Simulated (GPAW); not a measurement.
Cu2Se (Berzelianite, F-43m) has these Cu sites:
A. atom 2: 4 Cu at 2.53 Å and 6 Se at 2.92 Å (10-fold, site symmetry -43m), then 12 Cu at 4.13 Å
B. atom 3: 1 Cu at 2.53 Å, 1 Se at 2.53 Å, 1 Cu at 2.53 Å, 2 Se at 2.53 Å, 2 Cu at 2.53 Å and 1 Se at 2.53 Å (cubic, site symmetry -43m), then 12 Cu at 4.13 Å

Their Cu K edges were computed (GPAW, PBE, excited-electron core hole (neutral cell), 18-atom cell with 7.2 Å between holes, 4×5×5 k points, dipole transitions, Gaussian full width 1.55 eV up to 4 eV, rising linearly to 3.5 eV at 25 eV) and are given in random order.

On one photon-energy scale, from the lowest onset; each scaled to a mean of 1 over its first 20 eV.

```tsv
E (eV)	spectrum 1	spectrum 2
-2.0	0.00	0.00
-1.4	0.00	0.00
-0.8	0.01	0.02
-0.2	0.06	0.11
0.4	0.19	0.30
1.0	0.37	0.52
1.6	0.46	0.62
2.2	0.44	0.71
2.8	0.47	0.95
3.4	0.65	1.28
4.0	1.01	1.56
4.6	1.33	1.53
5.2	1.25	1.24
5.8	0.90	1.07
6.4	0.70	1.08
7.0	0.75	1.11
7.6	0.88	1.06
8.2	0.91	0.93
8.8	0.88	0.85
9.4	0.93	0.84
10.0	1.11	0.85
10.6	1.33	0.86
11.2	1.50	0.84
11.8	1.56	0.82
12.4	1.47	0.80
13.0	1.28	0.80
13.6	1.09	0.85
14.2	1.00	0.91
14.8	1.02	0.99
15.4	1.09	1.05
16.0	1.15	1.09
16.6	1.17	1.14
17.2	1.18	1.20
17.8	1.16	1.27
18.4	1.12	1.32
19.0	1.06	1.32
19.6	0.99	1.25
20.2	0.94	1.11
20.8	0.92	0.96
21.4	0.91	0.83
22.0	0.92	0.76
22.6	0.93	0.74
23.2	0.94	0.74
23.8	0.94	0.77
24.4	0.95	0.81
25.0	0.97	0.85
25.6	0.98	0.89
26.2	1.00	0.93
26.8	1.00	0.96
27.4	0.99	0.99
28.0	0.98	1.02
28.6	0.96	1.05
29.2	0.95	1.06
29.8	0.95	1.06
30.4	0.96	1.04
31.0	0.96	1.02
31.6	0.95	1.01
```

The database entry behind the starting cell is an old determination (1945), so it need not match the best structure at ambient conditions.

**Question.** Which spectrum belongs to which site?

Spectrum 1 is B (onset at +0.44 eV, maxima 4.4 eV (1.36), 11.4 eV (1.56) and 16.6 eV (1.18) above its own zero). Spectrum 2 is A (onset at +0.00 eV, maxima 4.2 eV (1.60), 7.0 eV (1.11) and 18.8 eV (1.33) above its own zero).

Wall times of the underlying runs (GPAW, PBE, Cu2Se, cutoff 430 eV), all on 4 MPI ranks of Arm Neoverse V2, shared host:

| run | atoms | k-mesh | spectrum's k-mesh | empty bands | core hole | runs | wall time |
| --- | --- | --- | --- | --- | --- | --- | --- |
| SCF | 3 | 7×7×7 | – | – | – | 1 | 5.4 s |
| core-level spectrum | 18 | 4×4×4 | 4×5×5 | 180 | XCH | 2 | 10 min each |

[Banner, clock and machine lines of the logs are left out without a mark of their own.]

[Logs are printed without paths, hosts, clocks, repeated set-up lines and the standing remarks that a program may print on its own settings, such as how far it seeks lower states.]

[Hosts, paths, dates, database ids (printed as entryN), source tags and the programs' standing remarks are cut or masked in the printed files.]

[Lists of maxima count a maximum above −3 eV only where it reaches 4 % of the highest in the window and stands out from its surroundings by 2 % of it (1.5 % where it reaches 55 %); shoulders and weaker maxima are passed over, and of the rest the first, up to two pre-edge ones and the few strongest are named.]
